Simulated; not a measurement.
# AlCu (Pm-3m): following an unstable mode

Wanted: the energy along a soft mode of AlCu (Pm-3m) and the structure at the end.

Calculated with an electronic-structure code; DFT PBEsol, scalar-relativistic, plane waves, PAW.

This is a report of a sequence of runs, with most program output left out.

## 1. Set-up

Symmetry: Pm-3m, No. 221, cubic system. Conventional cell: a = 2.955 Å, b = 2.955 Å, c = 2.955 Å, α = 90.00°, β = 90.00°, γ = 90.00°. Al has 8 Cu at 2.56 Å nearest. Nearest to Cu lie 8 Al at 2.56 Å. Farther neighbours are not listed.

## 2. Phonons on a q mesh

The cell comes from relaxations at this level that are not shown. Stability and thermal properties need the whole zone. Linear response on a 4×4×4 q mesh gives force constants as far as a supercell of that size would.

Input file input.yaml:

```yaml
crystal:
  lattice:
    - [2.9551046821, 0.0, 0.0]
    - [0.0, 2.9551046821, 0.0]
    - [0.0, 0.0, 2.9551046821]
  atoms:
    - { symbol: Al, position: [0.0, 0.0, 0.0] }
    - { symbol: Cu, position: [0.5, 0.5, 0.5] }
kpoints:
  mp_grid: { grid: [12, 12, 12] }
hamiltonian:
  xc: pbesol
scf:
  occupations: { method: methfessel_paxton, width: 0.15 }
output:
  eigenvalues: true
phonons:
  method: dfpt
  qmesh: [4, 4, 4]
  temperatures: { t_max: 1000, t_step: 50 }
  qpath:
    path:
      - [[0.0, 0.0, 0.0], [0.0, 0.5, 0.0], [0.5, 0.5, 0.0], [0.0, 0.0, 0.0], [0.5, 0.5, 0.5], [0.0, 0.5, 0.0]]
      - [[0.5, 0.5, 0.5], [0.5, 0.5, 0.0]]
    npoints: 10
```

Run with:

```
$ dft run input.yaml --threads 4 --pin off --max-ram 7168MiB --backend cpu --events-out ev --progress --plain --runs-dir out
```

The job ended after 4.5 min (4 threads of Intel Xeon 6975P-C (Granite Rapids), shared host; peak memory 1.3 GiB; 12 min of CPU time).

This step gave:

```yaml
volume_per_atom: 12.90 Å³
gap_on_the_k_mesh: 0 eV
sum_rule_residual_before_enforcement: 9.37e-5 eV/Å²
lowest_frequency_on_the_path: -49.22 cm⁻¹
point_group: m-3m
highest_frequency_on_the_path_or_at_a_solved_wavevector: 329.8 cm⁻¹
highest_optical_mode_at_the_zone_centre_no_lo_to_term: 254.0 cm⁻¹
lowest_optical_zone_centre_mode: 254.0 cm⁻¹
lowest_mode_on_the_q_mesh_acoustic_modes_at_gamma_apart: -49.22 cm⁻¹
```

Frequencies (cm⁻¹) solved at each irreducible wavevector; negative means imaginary. Frequencies by wavevector, by row:

| q in reciprocal lattice units | star | mode 1 | mode 2 | mode 3 | mode 4 | mode 5 | mode 6 |
| --- | --- | --- | --- | --- | --- | --- | --- |
| 0 0 0 | 1 | 0 | 0 | 0 | 254 | 254 | 254 |
| 0 0 0.25 | 6 | 90.6 | 90.6 | 115.1 | 244.1 | 244.1 | 291.5 |
| 0 0 -0.5 | 3 | 129.5 | 129.5 | 155.7 | 230.7 | 230.7 | 329.8 |
| 0 0.25 0.25 | 12 | 29.1 | 124.7 | 151.5 | 241.4 | 282.7 | 292.2 |
| 0 0.25 -0.5 | 12 | 98.9 | 114.4 | 146.7 | 235.4 | 289.2 | 319.9 |
| 0 -0.5 -0.5 | 3 | -49.2 | -49.2 | 149.1 | 236.8 | 324.9 | 324.9 |
| 0.25 0.25 0.25 | 8 | 81.6 | 81.6 | 142.3 | 277.4 | 277.4 | 289 |
| 0.25 0.25 -0.5 | 12 | 88.3 | 110.1 | 125.9 | 257.4 | 291 | 315.4 |
| 0.25 -0.5 -0.5 | 6 | 65 | 65 | 140.7 | 266.7 | 305.5 | 305.5 |
| -0.5 -0.5 -0.5 | 1 | 121.5 | 121.5 | 121.5 | 284.4 | 284.4 | 284.4 |

Interpolated from a 4×4×4 q mesh. Phonon branches along the path, in cm⁻¹:

| point | branch 1 | branch 2 | branch 3 | branch 4 | branch 5 | branch 6 |
| --- | --- | --- | --- | --- | --- | --- |
| Γ | 0 | 0 | 0 | 254 | 254 | 254 |
| halfway | 91 | 91 | 115 | 244 | 244 | 292 |
| X | 130 | 130 | 156 | 231 | 231 | 330 |
| halfway | 99 | 114 | 147 | 235 | 289 | 320 |
| M | -49 | -49 | 149 | 237 | 325 | 325 |
| halfway | 29 | 125 | 152 | 241 | 283 | 292 |
| Γ | 0 | 0 | 0 | 254 | 254 | 254 |
| halfway | 82 | 82 | 142 | 277 | 277 | 289 |
| R | 122 | 122 | 122 | 284 | 284 | 284 |
| halfway | 88 | 110 | 126 | 257 | 291 | 315 |
| X | 130 | 130 | 156 | 231 | 231 | 330 |
| jump to R | 122 | 122 | 122 | 284 | 284 | 284 |
| halfway | 65 | 65 | 141 | 267 | 306 | 306 |
| M | -49 | -49 | 149 | 237 | 325 | 325 |

Symmetry leaves 10 wavevectors to solve. The lowest mode among them, the acoustic zeros apart, lies at q = (0, -0.5, -0.5) and is imaginary, 49.2i cm⁻¹, so the energy falls along it.

## 3. The mode frozen in, largest atomic shift 0 Å

The mode followed lies at q = (0, -0.5, -0.5) with frequency 49.2i cm⁻¹ and is 2-fold degenerate, the softest among the wavevectors solved. At small amplitude the distorted cell has space group no. 51 by a symmetry search on the positions. The undistorted cell that holds it gives the zero of energy on the same k mesh.

System of this step: AlCu. The structure is cubic, space group Pm-3m (No. 221). Conventional cell: a = 2.955 Å, b = 2.955 Å, c = 2.955 Å, α = 90.00°, β = 90.00°, γ = 90.00°. Al has 8 Cu at 2.56 Å nearest. Cu has 8 Al at 2.56 Å nearest. Farther neighbours are not listed.

Input file input.yaml:

```yaml
crystal:
  lattice:
    - [-2.9551046821, 0.0, 0.0]
    - [0.0, -2.9551046821, -2.9551046821]
    - [0.0, -2.9551046821, 2.9551046821]
  atoms:
    - { symbol: Al, position: [0.0, 0.5, 0.5] }
    - { symbol: Al, position: [0.0, 1.0, 0.0] }
    - { symbol: Cu, position: [0.5, 0.0, 0.5] }
    - { symbol: Cu, position: [0.5, 0.5, 0.0] }
kpoints:
  mp_grid: { grid: [14, 10, 10] }
hamiltonian:
  xc: pbesol
scf:
  occupations: { method: methfessel_paxton, width: 0.15 }
output:
  forces: true
  stress: true
  eigenvalues: true
```

It took 5.2 s on 4 threads; peak memory 0.51 GiB.

This step gave:

```yaml
pressure: 0.1487 GPa
energy_from_the_undistorted_cell: 0 meV/atom
```

The run ends at a pressure of 0.15 GPa.

## 4. The mode frozen in, largest atomic shift 0.14 Å

The atoms are moved along the unstable eigenvector, the largest shift by 0.14 Å, with the cell fixed.

input.yaml, the sections that differ from step 3:

```yaml
crystal:
  lattice:
    - [-2.9551046821, 0.0, 0.0]
    - [0.0, -2.9551046821, -2.9551046821]
    - [0.0, -2.9551046821, 2.9551046821]
  atoms:
    - { symbol: Al, position: [0.0, 0.5245259865, 0.5] }
    - { symbol: Al, position: [0.0, 0.9754740135, 0.0] }
    - { symbol: Cu, position: [0.5, 0.0334996421, 0.5] }
    - { symbol: Cu, position: [0.5, 0.4665003579, 0.0] }
# kpoints, hamiltonian, scf, output: as in step 3
```

The job ended after 8.4 s (4 threads; peak memory 0.6 GiB; 23 s of CPU time).

Numbers from this step:

| Property | Result |
| --- | --- |
| pressure | 0.4176 GPa |
| energy from the undistorted cell | -3.035 meV/atom |

The energy, extrapolated to zero smearing, is -3.04 meV/atom against the undistorted cell.

The run ends at a pressure of 0.42 GPa, with forces up to 0.038 eV/Å.

## 5. Energy along the mode, all amplitudes (two of the runs are shown above)

An imaginary frequency means negative curvature, so the energy should fall and then rise again as anharmonic terms take over.

Numbers from this step:

```yaml
depth_at_the_lowest_point_sampled: 3.035 meV/atom
largest_atomic_shift_at_that_point: 0.14 Å
```

The energy from the parent by largest atomic shift:

| largest atomic shift (Å) | energy from the parent (meV/atom) |
| --- | --- |
| 0.000 | 0 |
| 0.040 | -0.312 |
| 0.080 | -1.32 |
| 0.140 | -3.04 |
| 0.220 | -1.43 |
| 0.320 | 16.9 |

Displacement at unit largest shift by atom:

| atom | x (Å) | y (Å) | z (Å) | size |
| --- | --- | --- | --- | --- |
| Al1 | 0.000 | -0.518 | -0.518 | 0.733 |
| Al2 | 0.000 | 0.518 | 0.518 | 0.733 |
| Cu3 | 0.000 | -0.707 | -0.707 | 1.000 |
| Cu4 | 0.000 | 0.707 | 0.707 | 1.000 |

The lowest of the steps tried is at 0.14 Å, 3.04 meV/atom below the parent; the bottom of the well need not coincide with a step.

## 6. Relaxation from the frozen mode

Starting from the lowest point found, all atoms and the cell are let go, so that strain and other modes of the same symmetry can join in.

Changes to input.yaml since step 4:

```diff
@@ -20 +20,6 @@
   eigenvalues: true
+relax:
+  adjacent_minimum: "off"
+  f_tol: 0.002
+  max_steps: 120
+  cell: { stress_tol: 0.03 }
```

Run time: 92 s. Hardware: 4 threads; peak memory 0.66 GiB; 5 min of CPU time.

The steps of the relaxation:

| step | energy less that of the first step (eV) | largest force component (eV/Å) | pressure (GPa) | volume (Å³) |
| --- | --- | --- | --- | --- |
| 1 | 0.0000 | 0.0271 | 0.42 | 51.61 |
| 2 | -0.0134 | 0.0530 | 0.15 | 51.70 |
| 3 | -0.0690 | 0.1140 | -0.42 | 51.93 |
| 4 | -0.1209 | 0.0405 | 1.60 | 51.16 |
| 5 | -0.1224 | 0.1539 | 0.54 | 51.58 |
| 6 | -0.1344 | 0.0139 | -0.11 | 51.80 |
| 7 | -0.1348 | 0.0020 | 0.14 | 51.70 |
| 8 | -0.1349 | 0.0029 | -0.01 | 51.75 |
| 9 | -0.1349 | 0.0003 | 0.00 | 51.75 |
| 10* | -0.1364 | 0.0007 | 0.07 | 51.75 |
| 11 | -0.1364 | 0.0003 | 0.01 | 51.77 |
| 12* | -0.1364 | 0.0003 | 0.01 | 51.77 |

Relaxation steps marked * repeat the geometry before them on a plane-wave basis chosen anew for their cell, so energy and pressure can jump there.

The run keeps the 8 symmetry operations that it works with, so distortions that break them were not tested.

| cell as run | before | after | change |
| --- | --- | --- | --- |
| a (Å) | 2.955 | 2.728 | -7.7 % |
| b (Å) | 4.179 | 4.449 | +6.4 % |
| c (Å) | 4.179 | 4.266 | +2.1 % |
| volume (Å³/atom) | 12.90 | 12.94 | +0.3 % |

The atoms that moved most (Å, as changes of fractional coordinates times the final cell):

| atom | dx | dy | dz | length |
| --- | --- | --- | --- | --- |
| Cu3 | 0.000 | -0.102 | -0.102 | 0.144 |
| Cu4 | 0.000 | 0.102 | 0.102 | 0.144 |
| Al2 | 0.000 | 0.089 | 0.089 | 0.126 |
| Al1 | 0.000 | -0.089 | -0.089 | 0.126 |

Final coordinates:

```cif
data_structure
_symmetry_space_group_name_H-M 'P 1'
_symmetry_Int_Tables_number 1
_cell_length_a 2.7284
_cell_length_b 4.4485
_cell_length_c 4.2655
_cell_angle_alpha 90.000
_cell_angle_beta 90.000
_cell_angle_gamma 90.000
_cell_volume 51.77
loop_
_atom_site_label
_atom_site_type_symbol
_atom_site_fract_x
_atom_site_fract_y
_atom_site_fract_z
_atom_site_occupancy
Al1 Al 0.00000 0.55278 0.50000 1
Al2 Al 0.00000 0.94722 0.00000 1
Cu3 Cu 0.50000 0.06596 0.50000 1
Cu4 Cu 0.50000 0.43404 0.00000 1
```

Numbers from this step:

| Item | Value |
| --- | --- |
| pressure | 0.008858 GPa |
| volume per atom | 12.94 Å³ |

The distorted start has space group Pmma; the relaxation ends in Pmma.

## 7. Modes of the new phase, k-mesh 14×10×10

A relaxed structure may still be a saddle point, so its zone-centre modes are computed. No field response is asked, since the mesh shows no gap.

input.yaml, the sections that differ from step 6:

```yaml
crystal:
  lattice:
    - [-2.7284219782, 0.0, 0.0]
    - [0.0, -3.1455657018, -3.1455657018]
    - [0.0, -3.0161856234, 3.0161856234]
  atoms:
    - { symbol: Al, position: [0.0, 0.5527791539, 0.5] }
    - { symbol: Al, position: [0.0, 0.9472208461, 0.0] }
    - { symbol: Cu, position: [0.5, 0.0659628652, 0.5] }
    - { symbol: Cu, position: [0.5, 0.4340371348, 0.0] }
output:
  eigenvalues: true
phonons:
  method: dfpt
# kpoints, hamiltonian, scf: as in step 6
# relax: removed
```

Run time: 82 s. Hardware: 4 threads; peak memory 2 GiB; 4.9 min of CPU time.

Numbers from this step:

* sum-rule residual before enforcement: 6.55e-5 eV/Å²
* point group: mmm
* highest optical mode at the zone centre (no LO-TO term): 326.7 cm⁻¹
* lowest optical zone-centre mode: 112.1 cm⁻¹

Patterns of degenerate modes are one choice out of their space. Modes at Γ, with each element's share of the kinetic energy:

| mode | frequency (cm⁻¹) | symmetry | Al % | Cu % |
| --- | --- | --- | --- | --- |
| 1 | 0.0 | acoustic | 30 | 70 |
| 2 | 0.0 | acoustic | 30 | 70 |
| 3 | 0.0 | acoustic | 30 | 70 |
| 4 | 112.1 | B2g | 17 | 83 |
| 5 | 125.6 | Ag | 13 | 87 |
| 6 | 134.2 | B3g | 0 | 100 |
| 7 | 198.3 | B3g | 100 | 0 |
| 8 | 222.3 | B2u | 70 | 30 |
| 9 | 241.8 | B3u | 70 | 30 |
| 10 | 252.7 | B1u | 70 | 30 |
| 11 | 314.2 | Ag | 87 | 13 |
| 12 | 326.7 | B2g | 83 | 17 |

Displacements in mode 4 (112.1 cm⁻¹), the largest set to 1:
```
Al1  0.00  0.68 -0.68
Al2  0.00 -0.68  0.68
Cu3  0.00 -1.00  1.00
Cu4  0.00  1.00 -1.00
```

Displacements in mode 8 (222.3 cm⁻¹), the largest set to 1:
```
Al1  1.00  0.00  0.00
Al2  1.00  0.00  0.00
Cu3 -0.42  0.00  0.00
Cu4 -0.42  0.00  0.00
```

Before it was imposed, the acoustic sum rule was missed by 6.5e-5 eV/Å². Small misses are needed for a sound result but don't prove that mesh and cutoff are converged. The lowest optical mode is real, 112 cm⁻¹.

## 8. Summary of results

```yaml
unstable_mode_of_the_parent: q = (0, -0.5, -0.5), 49i cm⁻¹
depth_at_the_lowest_point_sampled: 3.04 meV/atom
largest_atomic_shift_at_that_point: 0.14 Å
space_group_reached_within_0p01_a: Pmma
energy_gained_over_the_parent_first_relaxation_on_the_mesh_of_the_frozen_mode: 37.2 meV/atom
volume_per_atom_phase_reached: 12.9 Å³
lowest_optical_zone_centre_mode_phase_reached: 112 cm⁻¹
highest_optical_mode_at_the_zone_centre_no_lo_to_term_phase_reached: 327 cm⁻¹
```

**Reading.** Along this mode the structure falls into Pmma, 37.2 meV/atom below the parent. At the parent's cell the well is 3.035 meV/atom deep on the steps tried, with its lowest point at a shift of 0.14 Å. Relaxing atoms and cell changes the gain by +34.19 meV/atom against the lowest step (energies at zero smearing). Most of the total comes from this relaxation. The new phase has no imaginary mode at the zone centre of its cell; other wavevectors were not checked. Of the 3 patterns followed to their end from this parent, this one reaches the lowest energy. Each path keeps the symmetry of its pattern, so a lower phase may lie along a pattern not tried. With no gap, or one that is small against the smearing, the frequencies hang on the k mesh and the smearing, most of all near Kohn anomalies. A phonon run warned that its eigensolver left some bands unconverged in a pass.

[Logs are printed without paths, hosts, clocks, repeated set-up lines and the standing remarks that a program may print on its own settings, such as how far it seeks lower states.]

[Hosts, paths, dates, database ids (printed as entryN), source tags and the programs' standing remarks are cut or masked in the printed files.]
